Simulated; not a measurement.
**RbS3Br (model structure): second-harmonic generation and kin**

How strongly does RbS3Br (model structure) double the frequency of light? The structure is a model built here, which may or may not match a known phase. It was built so: All Cl replaced by Br and O replaced by S in the R3m structure of RbClO3.

Main program and level: unnamed code; DFT, PBE, plane-wave PAW, default files, scalar-relativistic, independent-particle optical response without local fields.

### 1. The starting structure

The structure is trigonal, space group R3m (No. 160). The conventional cell has a = 7.515 Å, b = 7.515 Å, c = 10.083 Å, α = 90.00°, β = 90.00°, γ = 120.00°. Rb has 9 S at 3.79 to 3.84 Å nearest. Br has 3 S at 1.82 Å nearest. Nearest to S lie 1 Br at 1.82 Å and 3 Rb at 3.79 to 3.84 Å. All Cl replaced by Br and O replaced by S in the R3m structure of RbClO3. Farther neighbours and most contacts between anions are not listed.

### 2. Relaxation

The structure was built or cut out here, so it is relaxed before any spectrum is computed.

This step: DFT, PBE, plane-wave PAW, default files, scalar-relativistic, relaxation.

Input file input.yaml:

```yaml
crystal:
  lattice:
    - [3.75770962, 2.16951466, 3.36088429]
    - [-3.75770962, 2.16951466, 3.36088429]
    - [0.0, -4.33902932, 3.36088429]
  atoms:
    - { symbol: Rb, position: [0.0, 0.0, 0.0] }
    - { symbol: Br, position: [0.4668, 0.4668, 0.4668] }
    - { symbol: S, position: [0.1389, 0.5277, 0.5277] }
    - { symbol: S, position: [0.5277, 0.5277, 0.1389] }
    - { symbol: S, position: [0.5277, 0.1389, 0.5277] }
kpoints:
  mp_grid: { grid: [4, 4, 4] }
scf:
  occupations: { method: fermi_dirac, width: 0.05 }
hamiltonian:
  xc: pbe
  pseudopotentials: { kind: paw }
output:
  forces: true
  stress: true
relax:
  f_tol: 0.02
  max_steps: 50
  cell: {}
```

On the command line:

```console
> dft run input.yaml --threads 2 --pin off --max-ram 5120MiB --backend cpu --events-out ev --progress --plain --runs-dir out
```

Numbers of over 12 decimals in the logs are rounded to 6 here.

The program printed:

```text
Engine: dft, x86_64-unknown-linux-gnu
Pseudopotentials: kind: paw
Pseudopotential: Rb, paw, valence charge 9, recommended cutoff 420 eV (normal), Rb.paw
Pseudopotential: Br, paw, valence charge 7, recommended cutoff 420 eV (normal), Br.paw
Pseudopotential: S, paw, valence charge 6, recommended cutoff 420 eV (normal), S.paw
Functional definition: PBE
  parameter kappa = 0.804
[...]
cell:  # Å, volume = 175.7779 Å³
    - [3.787218, 2.186551, 3.537797]
    - [-3.787218, 2.186551, 3.537797]
    - [1.5047579352756474e-17, -4.373103, 3.537797]
  atoms:
    - { symbol: Rb, position: [0.051517, 0.051517, 0.051517] }
    - { symbol: Br, position: [0.367106, 0.367106, 0.367106] }
    - { symbol: S, position: [-0.065168, 0.653823, 0.653823] }
    - { symbol: S, position: [0.653823, 0.653823, -0.065168] }
    - { symbol: S, position: [0.653823, -0.065168, 0.653823] }
[key lines of the parts left out:]
SCF converged after 5 iterations
Free energy (F): -8758.248525 eV
Fermi energy:    2.639530 eV
P = ⅓ Tr σ = 0.0031 GPa (0.031 kbar)
```

It took 18 s on 2 threads of AMD EPYC 9R45, shared host; peak memory 0.45 GiB.

Step by step (22 of 25):

```csv
step,energy less that of the first step (eV),largest force component (eV/Å),pressure (GPa),volume (Å³)
1,0.0000,13.0441,22.22,164.40
2,-4.8664,2.1837,3.80,168.93
3,-5.1916,1.6585,1.61,171.96
4,-5.3410,0.8487,0.56,170.19
6,-5.5360,0.3241,1.16,148.71
7,-5.5901,0.2746,1.12,149.40
8,-5.6573,0.3804,0.63,154.90
9,-5.9296,1.5821,2.33,154.17
10,-6.7003,1.6524,5.12,152.43
11,-7.1067,1.9914,7.24,161.13
12,-7.6964,0.9233,0.54,181.97
14,-7.9184,0.1847,-0.05,192.17
15,-7.9868,0.1554,-0.11,189.82
16,-8.0418,0.1345,-0.15,189.16
17,-8.1015,0.1615,-0.33,186.53
18,-8.1604,0.1138,-0.28,182.70
19,-8.1079,0.5964,0.54,176.58
20,-8.1754,0.0589,-0.04,178.47
22,-8.1893,0.0317,0.13,174.34
23,-8.1899,0.0132,0.05,175.26
24,-8.1900,0.0010,0.00,175.78
25*,-8.1904,0.0014,0.00,175.78
```

Relaxation steps marked * repeat the geometry before them on a plane-wave basis chosen anew for their cell, so energy and pressure can jump there. Other such steps can lie between the rows shown. Relaxation step 19 was tried and not accepted.

The run keeps the 6 symmetry operations that it works with, so distortions that break them were not tested.

```
conventional cell, symmetrised  before   after  change
                         a (Å)   7.515   7.574  +0.8 %
                         b (Å)   7.515   7.574  +0.8 %
                         c (Å)  10.083  10.613  +5.3 %
              volume (Å³/atom)   32.88   35.16  +6.9 %
```

The atoms that moved most (Å, as changes of fractional coordinates times the final cell):

| atom | dx | dy | dz | length |
| --- | --- | --- | --- | --- |
| S3 | -1.251 | -0.722 | 0.170 | 1.454 |
| S5 | 1.251 | -0.722 | 0.170 | 1.454 |
| S4 | 0.000 | 1.444 | 0.170 | 1.454 |
| Br2 | 0.000 | 0.000 | -1.058 | 1.058 |
| Rb1 | 0.000 | 0.000 | 0.547 | 0.547 |

Final coordinates:

```xyz
5
Lattice="3.7872 2.1866 3.5378 -3.7872 2.1866 3.5378 0.0000 -4.3731 3.5378" Properties=species:S:1:pos:R:3 pbc="T T T"
Rb    0.0000    0.0000    0.5468
Br    0.0000    0.0000    3.8962
S    -2.7230   -1.5721    4.3956
S     0.0000    3.1442    4.3956
S     2.7230   -1.5721    4.3956
```

The relaxation ends with a largest force component of 0.0014 eV/Å and a pressure of 0.00 GPa.

### 3. Ground state and bands

First the ground state: is it a metal or has it a gap?

This step: DFT, PBE, plane-wave PAW, default files, scalar-relativistic, ground state.

Input file input.yaml:

```yaml
crystal:
  lattice:
    - [3.7872181597, 2.186551424, 3.5377967578]
    - [-3.7872181597, 2.186551424, 3.5377967578]
    - [0.0, -4.373102848, 3.5377967578]
  atoms:
    - { symbol: Rb, position: [0.0515166263, 0.0515166263, 0.0515166263] }
    - { symbol: Br, position: [0.3671060208, 0.3671060208, 0.3671060208] }
    - { symbol: S, position: [-0.0651683147, 0.6538228338, 0.6538228338] }
    - { symbol: S, position: [0.6538228338, 0.6538228338, -0.0651683147] }
    - { symbol: S, position: [0.6538228338, -0.0651683147, 0.6538228338] }
kpoints:
  mp_grid: { grid: [4, 4, 4] }
  band_path:
    path:
      - [[0.0, 0.0, 0.0], [0.5, 0.0, 0.0], [0.5, 0.42132763, -0.42132763]]
      - [[0.57867237, 0.5, 0.42132763], [0.5, 0.5, 0.5], [0.0, 0.0, 0.0], [0.46066381, 0.0, -0.46066381]]
      - [[0.53933619, 0.46066381, 0.0], [0.5, 0.5, 0.0], [0.53933619, 0.53933619, 0.42132763], [0.5, 0.5, 0.5]]
      - [[0.5, 0.0, 0.0], [0.57867237, 0.46066381, 0.46066381]]
    npoints: 7
scf:
  occupations: { method: fermi_dirac, width: 0.05 }
  n_extra_bands: 9
hamiltonian:
  xc: pbe
  pseudopotentials: { kind: paw }
output:
  forces: true
  stress: true
  populations: true
  write_bands: true
```

The program printed:

```text
[...]
Crystal: 5 atoms, lattice volume = 175.778 Å³
Basis set: ecut = 420 eV, 3431 PW (Γ), exchange–correlation on 80×80×80 points (8 copies of the dense FFT grid, shifted against one another)
Bands: 26, of which v1, the nominal top of the filled ones, is band 17 counted from 1 (16 counted from 0)
[...]
k-points: 13 of 64 (time reversal used)
[...]
SCF 1 converged in 7 iterations: F = -8758.248525 eV  dr2 = 1.18e-8
[...]
SCF converged after 7 iterations
Free energy (F): -8758.248525 eV
[...]
Fermi energy:    2.639550 eV
[...]
```

It took 2.9 s on 2 threads; peak memory 0.53 GiB.

This step gave:

| Item | Value |
| --- | --- |
| free energy | -8758.2485 eV |
| Fermi energy | 2.640 eV |
| gap by band count | 1.542 eV |
| electrons | 34 |
| symmetry operations | 6 |
| pressure | 0.003195 GPa |
| volume | 175.8 Å³ |
| gap on the path | 1.542 eV |
| least direct gap on the path | 1.636 eV |

There is a gap, 1.54 eV on the path. The cell is left with a pressure of 0.0 GPa after its relaxation.

### 4. Spectrum

The spectrum is a sum over vertical transitions between filled and empty bands at the fixed density, so many empty bands are needed.

This step: DFT, PBE, plane-wave PAW, default files, scalar-relativistic, independent-particle optical response without local fields.

input.yaml, the sections that differ from step 3:

```yaml
kpoints:
  mp_grid: { grid: [4, 4, 4] }
scf:
  occupations: { method: fixed }
output:
  optics:
    e_range: [0, 30]
    de: 0.05
    sigma: 0.1
    nscf_kmesh: { grid: [6, 6, 6] }
    bands: auto
# crystal, hamiltonian: as in step 3
```

The program printed:

```text
[...]
Crystal: 5 atoms, lattice volume = 175.778 Å³
Basis set: ecut = 420 eV, 3431 PW (Γ)
Bands: 22, of which v1, the nominal top of the filled ones, is band 17 counted from 1 (16 counted from 0)
Symmetry: 6 space group operations
[...]
k-points: 13 of 64 (time reversal used)
[...]
SCF iter   1: F=—  HF=-8758.258664 eV  |F-HF|=—  |Δ(HF+E_count)|=         —  Δρ=4.22e-3  dr2=3.27e-2  ethr=1.77e-3  ⟨swp⟩=5.0  Hψ=1290  notcnv=0  defer=34
[...]
SCF iter  10: F=-8758.248836 eV  HF=-8758.248836 eV  |F-HF|=0.00e0  |Δ(HF+E_count)|=  2.18e-11  Δρ=1.71e-8  dr2=1.02e-12  ethr=1.00e-12  ⟨swp⟩=11.1  Hψ=1257  notcnv=0
SCF 1 converged in 10 iterations: F = -8758.248836 eV  dr2 = 1.02e-12
[...]
NSCF: frozen V_eff on 32 k-points
[...]
output.optics: what the bands over the 89 summed would add to eps1, eps2 and the energy-loss function is held between a lower and an upper bound (8 Lanczos steps). eps1, eps2 and their loss function (loss_summed_bands) are given on every row as the summed bands alone make them. Along an axis, on a row where the two bounds hold the loss function to about 1 % of the greater of itself and 0.5 % of |1/eps|, its cell (loss_completed) is given, with the completed eps1 and eps2 that it is formed of (a cell that is left empty reads nan in the table and null in the record). The two bounds hold it so along every axis on 507 of the 559 rows up to 27.900 eV; [rest of the remark cut]
SCF converged after 10 iterations
Free energy (F): -8758.248836 eV
[...]
Internal energy: -8758.248836 eV  (E = F + TS)
E sigma→0 (E₀):  -8758.248836 eV
Fermi energy:    1.871554 eV
[...]
--- Band table (eV; the first three rows and the last of 13) ---
  k-point 0: bands = [... 13 lower, 0.9939, 1.0771, 1.3669, 1.3669, 3.4407, 4.8381, 4.8381, 5.9959, ... 1 higher]
  k-point 1: bands = [... 13 lower, 0.9655, 1.0768, 1.3771, 1.5813, 3.4352, 4.4608, 4.8999, 6.6583, ... 1 higher]
  k-point 2: bands = [... 13 lower, 0.9126, 1.1188, 1.3570, 1.7779, 3.4137, 4.2770, 4.9963, 7.1727, ... 1 higher]
  k-point 12: bands = [... 13 lower, 0.9911, 1.0014, 1.8716, 1.8716, 3.6824, 4.5207, 4.5207, 7.2435, ... 1 higher]
```

Wall time 29 s (2 threads); peak memory 1.3 GiB.

The column dr2 measures how far the density is from self-consistency, as an energy; F and HF (Harris–Foulkes) agree once it is small.

Read-outs, printed or worked out from the files:

* electronic dielectric constant ε∞, mean over x, y and z (by symmetry where fewer were run): 4.673
* absorption onset, first axis (α over 10⁴ cm⁻¹, or the direct gap if that lies higher): 1.693 eV
* main peak of Im epsilon, first axis: 5.602 eV
* centre of weight of the strongest loss peak in the window: 20.19 eV
* photocurrent from vertical transitions in a film 500 nm thick on a perfect mirror (two passes), AM1.5G, no front reflection, all carriers collected: 22.16 mA/cm²
* least direct gap on the mesh: 1.636 eV
* bands summed: 89
* spectra valid up to: 27.94 eV
* program's estimate of the k-sum error in Im epsilon: 0.09 %
* electrons in the f-sum: 29.91

The Im ε has structure finer than the step of the table below, so its rows give means over 0.5 eV, whole bins alone (the curve runs from 0 to 25.3 eV). Peaks (eV: height): E ∥ x or y 3.40: 11.5, 5.60: 14.7, 6.60: 6.57, 7.75: 8.79, 8.30: 5.81, 9.35: 3.57; E ∥ z 3.45: 0.927, 7.05: 6.76, 7.60: 4.4, 9.20: 3.18, 10.60: 3.56, 18.40: 1.51.

Im ε against photon energy; means over each step:

```
photon energy (eV)  E ∥ x or y   E ∥ z
               1.0           0       0
               1.5      0.0852  0.0292
               2.0       0.828   0.108
               2.5        3.02   0.141
               3.0        4.03   0.333
               3.5        10.2   0.653
               4.0        4.94   0.450
               4.5       0.188  0.0763
               5.0      0.0823  0.0876
               5.5        7.91   0.383
               6.0        2.15    1.06
               6.5        4.78    2.81
               7.0        4.39    5.31
               7.5        3.39    3.36
               8.0        5.16    2.21
               8.5        3.10    2.16
               9.0        2.23    2.42
               9.5        2.91    2.21
              10.0        1.73    2.54
              10.5        2.05    3.23
              11.0        1.68    2.98
              11.5        1.20    2.53
              12.0        1.08    2.00
              12.5        1.26    1.97
              13.0        1.14    1.89
              13.5       0.948    1.92
              14.0       0.806    1.78
              14.5       0.555    1.40
              15.0       0.576    1.22
              15.5       0.753   0.858
              16.0       0.823   0.890
              16.5        1.10    1.28
              17.0        1.36    1.24
              17.5        1.44    1.01
              18.0       0.878    1.09
              18.5        1.03    1.23
              19.0       0.543   0.677
              19.5       0.623   0.747
              20.0       0.375   0.608
              20.5       0.285   0.412
              21.0       0.274   0.428
              21.5       0.315   0.386
              22.0       0.278   0.265
              22.5       0.224   0.211
              23.0       0.269   0.205
              23.5       0.234   0.180
              24.0       0.189   0.177
              24.5       0.181   0.178
              25.0       0.140   0.182
```

### 5. Second-order susceptibility

Perturbation theory gives the static χ(2) as a third derivative of the energy, with local fields and without empty bands; it vanishes with a centre of inversion.

This step: DFT, PBE, plane-wave PAW, default files, scalar-relativistic, static second-order response by perturbation theory.

Changes to input.yaml since step 4:

```diff
@@ -18,8 +18,3 @@
   pseudopotentials: { kind: paw }
-output:
-  optics:
-    e_range: [0, 30]
-    de: 0.05
-    sigma: 0.1
-    nscf_kmesh: { grid: [6, 6, 6] }
-    bands: auto
+dielectric:
+  raman: true
```

The program printed:

```text
[...]
Crystal: 5 atoms, lattice volume = 175.778 Å³
Basis set: ecut = 420 eV, 3431 PW (Γ), exchange–correlation on 80×80×80 points (8 copies of the dense FFT grid, shifted against one another)
Bands: 22, of which v1, the nominal top of the filled ones, is band 17 counted from 1 (16 counted from 0)
[...]
k-points: 24 of 64 (irreducible under 2 space group operations, time reversal used)
[...]
SCF 1 converged in 9 iterations: F = -8758.248525 eV  dr2 = 1.92e-11
[...]
DFPT response loops at Γ: preconditioner auto → Resta (q_TF=auto, 2.075 Å⁻¹)  ε∞=6.2 (no band partly filled); β = 1.00, the filter's whole step (`scf.mixing.beta` (0.50) is not read by the response loops at its default; to damp them type it under 1.00, their step now; it binds the ground state too); Broyden in place of MSR1
[...]
Bands: 18, of which v1, the nominal top of the filled ones, is band 17 counted from 1 (16 counted from 0)
k-points: 28 of 216 (time reversal used)
[...]
SCF 1 converged in 5 iterations: F = -8758.243062 eV  dr2 = 2.12e-11
[...]
SCF converged after 9 iterations
Free energy (F): -8758.248525 eV
[...]
Fermi energy:    1.871551 eV
[...]
ε∞ (high-frequency dielectric tensor):
[...]
solved inside a basis spanned on kpoints, on 6×6×6 k-points: ε∞ is read to err by 1.2e-2, Z* by 1.1e-2 e (field_mesh: kpoints solves on kpoints); Z* is corrected for what the basis lacks
[...]
```

Wall time 81 s (2 threads); peak memory 1.3 GiB.

This step gave:

```
largest chi(2) component at low energy : 153.2 pm/V
```

Static second-order susceptibility; symmetry ties some of these components together. Chi2, by row:

```
component  χ(2) (pm/V)  d (pm/V)
      xxy        153.2     76.61
      xxz       -23.99       -12
      yyy       -153.2    -76.61
      yyz       -23.99       -12
      zzz          5.5      2.75
```

### 6. Outcome

| Property | Result |
| --- | --- |
| gap on the path | 1.54 eV |
| least direct gap on the path | 1.64 eV |
| electronic dielectric constant ε∞, mean over x, y and z (by symmetry where fewer were run) (independent particles) | 4.67 |
| absorption onset, first axis (α over 10⁴ cm⁻¹, or the direct gap if that lies higher) | 1.69 eV |
| main peak of Im epsilon, first axis | 5.60 eV |
| centre of weight of the strongest loss peak in the window, first axis | 20.2 eV |
| photocurrent from vertical transitions in a film 500 nm thick on a perfect mirror (two passes), AM1.5G, no front reflection, all carriers collected | 22.2 mA/cm² |
| largest chi(2) component at low energy (second-order susceptibility) | 153 pm/V |

The largest component at low energy is 153 pm/V. In the base spectrum excitons and phonon-assisted transitions are missing, and so are local fields; PBE gaps are as a rule too small, which pulls the onset down and ε∞ up. In the base run ε includes the program's bounded estimate of what the bands above those summed add.

[Logs are printed without paths, hosts, clocks, repeated set-up lines and the standing remarks that a program may print on its own settings, such as how far it seeks lower states.]

[Hosts, paths, dates, database ids (printed as entryN), source tags and the programs' standing remarks are cut or masked in the printed files.]
